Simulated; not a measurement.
# The self-interstitial Si_i (6-fold void) in SiO2 (P3_221) at charge +1, part 2 of 3

Aim: the structure, spin and electronic states of Si_i (6-fold void) in SiO2 (P3_221) with charge +1. The model is a cell of 72 host atoms with 1 Si put in.

Plane-wave PAW DFT, PBEsol, HSE06 and PBE0; relaxation and single points of a defect supercell at fixed charge in a uniform background.

So far: Starting point; Relaxing the atoms, PBEsol.

**3. Geometry, HSE06**

Level of this step: plane-wave PAW DFT, HSE06; relaxation of all atoms of a supercell at fixed charge in a uniform background; PAW set soft_1.

A change of functional changes the forces, most of all where a carrier localises, so the structure is relaxed again under HSE06.

The sampling is now the zone centre alone.

Contents of qp1_M1.hrelax/input.yaml:

```yaml
crystal:
  checkpoint: "../qp1_M1.relax.run"
  host: checkpoint
total_charge: 1
basis:
  ecutwfc: 420
  xc_grid: 2
hamiltonian:
  xc: hse06
  pseudopotentials: { kind: paw, paw: { folder: soft_1 } }
kpoints:
  mp_grid: { grid: [1, 1, 1] }
magnetization:
  spin_polarized: true
  initial_magnetization: 1
  spin_locking: { lock_magnetization: hard }
scf:
  occupations: { method: fixed }
  max_iter: 100
output:
  forces: true
  charged_corrections:
    epsilon: [2.49, 2.49, 2.52]
    static_epsilon: [4.63, 4.63, 4.85]
    defect_position: [0.463281, 0.173531, 0.405135]
relax:
  f_tol: 0.03
  max_steps: 40
  escape_saddle: false
checkpoint:
  read: "../qp1_M1.relax.run"
  write: "../qp1_M1.hrelax.run"
  compress: false
  write_wavefunctions: true
  write_every: 100000
```

Run with:

```console
> dft run input.yaml --threads 8 --pin off --max-ram 18841MiB --backend cpu --events-out ev --progress --plain --runs-dir out
```

Numbers of over 12 decimals in the logs are rounded to 6 here.

Log:

```text
[...]
Warning: checkpoint.read: hamiltonian.xc differs: saved pbesol, current hse06; the SCF iterates under this deck's functional from the saved state
crystal.checkpoint: the structure is that of <dir>, a `relax` run, at its step 14: its result, under pbesol at a charge of 1 e; 73 atoms read, 0 with a starting moment; this deck's functional is hse06; crystal.structure_sha256 for this input is
exact exchange: scf.exx.singularity resolves to wigner_seitz, which cuts the screened interaction at the faces of the exchange supercell's Wigner-Seitz cell, so that each pair interacts once, at the shortest of its separations (the periodic images that this [...]
[...]
davidson cushion auto → on  (no smearing: the cushion is to keep the highest requested band from converging to the state above it; pin scf.eigensolver.cushion to override)
Crystal: 73 atoms, lattice volume = 923.038 Å³
Basis set: ecut = 420 eV, 18049 PW (Γ), exchange–correlation on 144×144×150 points (8 copies of the dense FFT grid, shifted against one another)
Bands: 267, of which v1, the nominal top of the filled ones, is band 194 counted from 1 (193 counted from 0)
Symmetry: 1 space group operations
[...]
k-points: 1
[...]
Starting moments: Σ|m| = 1 μB on 73 of 73 sites; this step starts from the density that it was given
[...]
iter 1 solved again at ethr=2.55e-4 eV; its pass at ethr=1.00e-1 eV (dr2=9.88e-1 eV) is discarded
[...]
SCF iter   2: F=—  HF=-43213.798412 eV  |F-HF|=—  |Δ(HF+E_count)|=   2.76e-1  Δρ=1.02e-3 (↑1.02e-3 ↓1.01e-3)  dr2=3.41e-2  dr2_m=1.32e-4  M=1.000 μB ∫|m|=1.105 μB  β_m=0.33  ethr=1.34e-5  ⟨swp⟩=4.5  Hψ=2845  notcnv=0
eigensolver tolerance schedule: the retry pair's looser diagonalisation over-reported the residual by 0.52 of it (diagonalisation noise at 0.57 of the residual, at the tolerance the schedule requests for it); [...]
SCF iter   3: F=—  HF=-43213.789677 eV  |F-HF|=—  |Δ(HF+E_count)|=   8.73e-3  Δρ=3.18e-4 (↑3.18e-4 ↓3.01e-4)  dr2=1.81e-3  dr2_m=6.01e-5  M=1.000 μB ∫|m|=1.106 μB  β_m=0.50  ethr=8.81e-6  ⟨swp⟩=3.0  Hψ=1184  notcnv=0
[...]
SCF iter   9: F=-43213.789765 eV  HF=-43213.789765 eV  |F-HF|=1.41e-8  |Δ(HF+E_count)|=   2.96e-7  Δρ=1.83e-6 (↑1.52e-6 ↓1.83e-6)  dr2=2.87e-8  dr2_m=1.53e-8  M=1.000 μB ∫|m|=1.111 μB  ethr=5.24e-11  ⟨swp⟩=5.0  Hψ=1640  notcnv=0
SCF 1 converged in 9 iterations: F = -43213.789765 eV  dr2 = 2.87e-8
[...]
Exchange kernel: α = 0.2500, screened, ω = 0.2079 Å⁻¹, Wigner–Seitz truncation, v(0) = 894.8054 eV·Å³, q-mesh 1×1×1, nearest image of the exchange supercell L = 9.90 Å, pair-density grid 45×45×54, without the augmentation charges, whose exchange is taken in [...]
Frozen-core exchange: fock
[...]
SCF iter   6: F=-43221.938555 eV  HF=-43221.938564 eV  |F-HF|=8.89e-6  |Δ(HF+E_count)|=   2.51e-4  Δρ=3.50e-5 (↑3.50e-5 ↓3.42e-5)  dr2=2.00e-5  dr2_m=2.31e-6  M=1.000 μB ∫|m|=1.171 μB  ethr=2.08e-7  ⟨swp⟩=4.0  Hψ=1504  notcnv=0
SCF 2 stopped early in 6 iterations: F = -43221.938555 eV  dr2 = 2.00e-5
  Residual-converged pass: ⟨swp⟩=4.0  Hψ=1671  notcnv=0  max |occ|·‖R‖ = 5.5e-6 eV (tolerance 6.7e-6 eV)  dr2=1.96e-5  dr2_m=2.33e-6  dr2_onsite=1.54e-6  max |Δocc| = 0.0e0
hybrid outer 1: dexx = +1.439e-1 eV, tail = 1.86e-4 eV
SCF iter   1: F=—  HF=-43221.937407 eV  |F-HF|=—  |Δ(HF+E_count)|=         —  Δρ=1.66e-5 (↑1.65e-5 ↓1.66e-5)  dr2=1.68e-6  dr2_m=8.60e-7  M=1.000 μB ∫|m|=1.172 μB  β_m=0.30  ethr=2.40e-7  ⟨swp⟩=7.0  Hψ=1334  notcnv=0
[...]
SCF iter   4: F=-43221.937415 eV  HF=-43221.937415 eV  |F-HF|=2.57e-9  |Δ(HF+E_count)|=   3.91e-7  Δρ=2.96e-6 (↑2.90e-6 ↓2.96e-6)  dr2=8.29e-8  dr2_m=4.20e-8  M=1.000 μB ∫|m|=1.172 μB  ethr=9.07e-11  ⟨swp⟩=10.0  Hψ=1572  notcnv=0  defer=7
SCF 3 converged in 4 iterations: F = -43221.937415 eV  dr2 = 8.29e-8
[...]
hybrid outer 2: dexx = +3.513e-6 eV, tail = 2.95e-7 eV, Δε = 1.72e-3 eV (about 7.46e-5 eV left of the loop's levels), ΔF = 3.84e-3 eV/Å (tail 7.77e-4)
this state was not tested for a lower state beside it, because the functional holds exact exchange (a hybrid, or Hartree-Fock), whose exchange loop this test does not read (fock_operator); [...]
relax step   1: F+E_penalty+E_count = -43221.93741478 eV  Δ(F+E_penalty+E_count) = +0.000e0 eV  max|allowed force component| = 3.022e-1 eV/Å  Δτ_max = 0.0000 Å  (19 SCF iters, accepted)
[...]
relax step   2: F+E_penalty+E_count = -43222.00894282 eV  Δ(F+E_penalty+E_count) = -7.153e-2 eV  max|allowed force component| = 2.159e-1 eV/Å  Δτ_max = 0.0210 Å  (7 SCF iters, dr2 threshold 5.71e-6 eV, accepted)
relax step   3: F+E_penalty+E_count = -43222.05731188 eV  Δ(F+E_penalty+E_count) = -4.837e-2 eV  max|allowed force component| = 5.665e-1 eV/Å  Δτ_max = 0.2000 Å  (12 SCF iters, dr2 threshold 2.91e-6 eV, accepted)
relax step   4: F+E_penalty+E_count = -43221.81130563 eV  Δ(F+E_penalty+E_count) = +2.460e-1 eV  max|allowed force component| = 1.175e0 eV/Å  Δτ_max = 0.0551 Å  (9 SCF iters, dr2 threshold 1.00e-4 eV, rejected (line search))
relax step   5: F+E_penalty+E_count = -43222.12041001 eV  Δ(F+E_penalty+E_count) = -6.310e-2 eV  max|allowed force component| = 1.253e-1 eV/Å  Δτ_max = 0.0275 Å  (10 SCF iters, accepted)
relax step   6: F+E_penalty+E_count = -43222.15360053 eV  Δ(F+E_penalty+E_count) = -3.319e-2 eV  max|allowed force component| = 1.710e-1 eV/Å  Δτ_max = 0.1000 Å  (13 SCF iters, dr2 threshold 9.81e-7 eV, accepted)
relax step   7: F+E_penalty+E_count = -43222.16745155 eV  Δ(F+E_penalty+E_count) = -1.385e-2 eV  max|allowed force component| = 1.011e-1 eV/Å  Δτ_max = 0.0637 Å  (13 SCF iters, dr2 threshold 1.83e-6 eV, accepted)
relax step   8: F+E_penalty+E_count = -43222.17118722 eV  Δ(F+E_penalty+E_count) = -3.736e-3 eV  max|allowed force component| = 3.202e-2 eV/Å  Δτ_max = 0.0273 Å  (10 SCF iters, dr2 threshold 3.57e-6 eV, accepted)
[...]
relax step   9: F+E_penalty+E_count = -43222.17183137 eV  Δ(F+E_penalty+E_count) = -6.441e-4 eV  max|allowed force component| = 2.831e-2 eV/Å  Δτ_max = 0.0258 Å  (10 SCF iters, accepted)
hybrid SCF converged: 2 outer / 10 inner (+0 warm-up), last move |dexx| = 1.64e-5 eV, tail = 1.82e-7 eV
Magnetization: 1.0000 μB (194.0000 up, 193.0000 down)
Absolute magnetization: 1.1716 μB (∫|ρ↑−ρ↓|, with the PAW one-centre terms)
[...]
Per-site moments (μB) at R_I (Å): [(1.2324013360343762e-6, 0.662734), (3.8290644201386795e-5, 0.661907), (0.0021183, 0.664102), [... 70 left out ...]
Free energy (F): -43222.171831 eV
[...]
Internal energy: -43222.171831 eV  (E = F + TS)
E sigma→0 (E₀):  -43222.171831 eV
Fermi energy:    5.254943 (↑ 5.254943, ↓ 2.887827) eV
[...]
--- Forces (eV/Å), atoms counted from 1 ---
  atom   1  Si    -0.00349206     0.00060086     0.00674628
  atom   2  Si     0.00304988    -0.00449137    -0.00873335
  atom   3  Si     0.02651696    -0.00890273    -0.00616026
  [... 3 atoms left out ...]
  atom   7  O     -0.01648804     0.00980444     0.01762522
  [... 1 atom left out ...]
  atom   9  O      0.00993112     0.01503908     0.00533575
  [... 1 atom left out ...]
  atom  11  Si     0.01714667    -0.00117257    -0.00577168
  [... 5 atoms left out ...]
  atom  17  O     -0.01602603    -0.00126598     0.01574094
  [... 5 atoms left out ...]
  atom  23  O      0.01329829    -0.00974677    -0.00175967
  [... 13 atoms left out ...]
  atom  37  Si    -0.00266799    -0.01244047     0.01678179
  [... 2 atoms left out ...]
  atom  40  O      0.00817462     0.01382790    -0.01737203
  [... 2 atoms left out ...]
  atom  43  O      0.00451682    -0.01907939     0.00146305
  [... 29 atoms left out ...]
  atom  73  Si    -0.00029076    -0.00245277     0.00102512
  max |Σ_I F_I| component: 9.04e-4 eV/Å
[...]
--- Band table (eV) ---
[...]
guard bands above this table: 25 of the run's 267 bands. The solve was not asked for them (output.publish_guard_bands: true or output.eigenvalues: true publishes all)
--- Relaxed structure (9 steps of the walk, 8 accepted, 0 SCFs on fresh bases) ---
  F+E_penalty+E_count = -43222.17183137 eV   max|allowed force component| = 2.831e-2 eV/Å
  atoms:
    - { symbol: Si, position: [-0.006366, 0.238949, 0.158537] }
    - { symbol: Si, position: [0.270471, 0.285265, -0.005082] }
    - { symbol: Si, position: [0.208474, -0.023463, 0.326408] }
    [... 3 atoms left out ...]
    - { symbol: O, position: [0.175559, 0.093738, 0.410282] }
    [... 1 atom left out ...]
    - { symbol: O, position: [0.326915, 0.062554, 0.208585] }
    [... 1 atom left out ...]
    - { symbol: Si, position: [0.258779, 0.243379, 0.499001] }
    [... 5 atoms left out ...]
    - { symbol: O, position: [0.432639, 0.259011, 0.542873] }
    [... 5 atoms left out ...]
    - { symbol: O, position: [0.247873, 0.866991, 0.410720] }
    [... 13 atoms left out ...]
    - { symbol: Si, position: [0.476315, 0.220051, 0.159233] }
    [... 2 atoms left out ...]
    - { symbol: O, position: [0.565926, 0.325612, 0.289715] }
    [... 2 atoms left out ...]
    - { symbol: O, position: [0.750671, 0.118445, 0.421853] }
    [... 29 atoms left out ...]
    - { symbol: Si, position: [0.499230, 0.168632, 0.416280] }
```

The job ended after 14 min (8 threads of Arm Neoverse V2, shared host; peak memory 2.7 GiB).

Step by step:

| step | energy less that of the first step (eV) | largest force component (eV/Å) |
| --- | --- | --- |
| 1 | 0.0000 | 0.3022 |
| 2 | -0.0715 | 0.2159 |
| 3 | -0.1199 | 0.5665 |
| 4 | 0.1261 | 1.1749 |
| 5 | -0.1830 | 0.1253 |
| 6 | -0.2162 | 0.1710 |
| 7 | -0.2300 | 0.1011 |
| 8 | -0.2338 | 0.0320 |
| 9 | -0.2344 | 0.0283 |

Relaxation step 4 was tried and not accepted.

The atoms that moved most (Å):

| atom | dx | dy | dz | length |
| --- | --- | --- | --- | --- |
| O59 | 0.071 | -0.198 | -0.218 | 0.303 |
| O25 | 0.131 | -0.155 | 0.214 | 0.295 |
| O43 | 0.174 | -0.121 | 0.205 | 0.295 |
| O23 | 0.009 | -0.208 | -0.197 | 0.287 |
| O61 | 0.070 | -0.185 | 0.133 | 0.238 |
| O5 | 0.118 | -0.150 | -0.129 | 0.230 |
| O41 | 0.104 | -0.131 | -0.087 | 0.188 |
| O7 | 0.053 | -0.152 | 0.084 | 0.181 |

The largest force component ends at 0.0283 eV/Å, within the tolerance of 0.03 eV/Å. The energy fell by 0.23 eV.

Neighbours of Si73 at the end:

| atom | distance (Å) |
| --- | --- |
| O40 | 1.929 |
| O17 | 1.929 |
| O9 | 2.707 |
| O51 | 2.707 |
| Si3 | 2.717 |
| Si47 | 2.718 |
| O23 | 2.771 |
| O43 | 2.771 |

(Continued in part 3 of 3.)

[Logs are printed without paths, hosts, clocks, repeated set-up lines and the standing remarks that a program may print on its own settings, such as how far it seeks lower states.]

[Hosts, paths, dates, database ids (printed as entryN), source tags and the programs' standing remarks are cut or masked in the printed files.]

[A defect's name tells the site on which it was built; relaxed atoms can leave that site.]

[For some hosts the program warned that the k-mesh of the response run may be too coarse for force constants and the static dielectric constant; such warnings are not shown here.]
